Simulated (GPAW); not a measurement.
Ca2Ge (Fm-3m), treated twice.

```
Ca Ge
1.0
     0.00000    3.59371    3.59371
     3.59371    0.00000    3.59371
     3.59371    3.59371    0.00000
Ca Ge
2 1
Direct
  0.75000 0.75000 0.75000
  0.25000 0.25000 0.25000
  0.00000 0.00000 0.00000
```

The cell and positions are those that the Materials Project relaxed with its own functionals (PBE, PBE+U or r2SCAN), kept fixed.

The first (GPAW, G0W0 on LDA, PAW, 4×4×4 mesh, 145 bands, screening to 78 eV, Godby-Needs plasmon pole) moved the gap on the mesh from 0.55 eV to 1.04 eV.

What gap does the second give (GPAW, one-shot HSE06 on LDA, PAW, 4×4×4 mesh, static)?

1.17 eV, that is +0.13 eV from the first. A hybrid holds a fixed share of exchange, and no screening is computed.

The 4×4×4 mesh is coarse for this cell, which bears on the long-range parts of exchange and screening.

Wall times in the study that this comes from, which may hold more runs than are used here (GPAW, Ca2Ge, 3 atoms, cutoff 450 eV), all on 4 MPI ranks of Arm Neoverse V2, shared host:

| run | level | k-mesh | bands | screening cutoff | frequencies | wall time |
| --- | --- | --- | --- | --- | --- | --- |
| SCF | LDA | 6×6×6 | – | – | – | 7.5 s |
| states at fixed density | LDA | 4×4×4 | 322 | – | – | 20 s |
| G0W0 | LDA | 4×4×4 | 145 | 78 eV | plasmon pole | 33 s |
| hybrid levels | HSE06 on LDA | 4×4×4 | – | – | – | 3 s |

Each time is that of one step. Some steps read the files of earlier runs, which need not all be listed here.

[Paths, hosts, dates, memory and timing lines, banners, echoed tables and standing remarks are left out of the program output.]

[Logs are printed without paths, hosts, clocks, repeated set-up lines and the standing remarks that a program may print on its own settings, such as how far it seeks lower states.]

[Runs of the session that timed out or met a known fault of the program may be left out.]

[Hosts, paths, dates, database ids (printed as entryN), source tags and the programs' standing remarks are cut or masked in the printed files.]
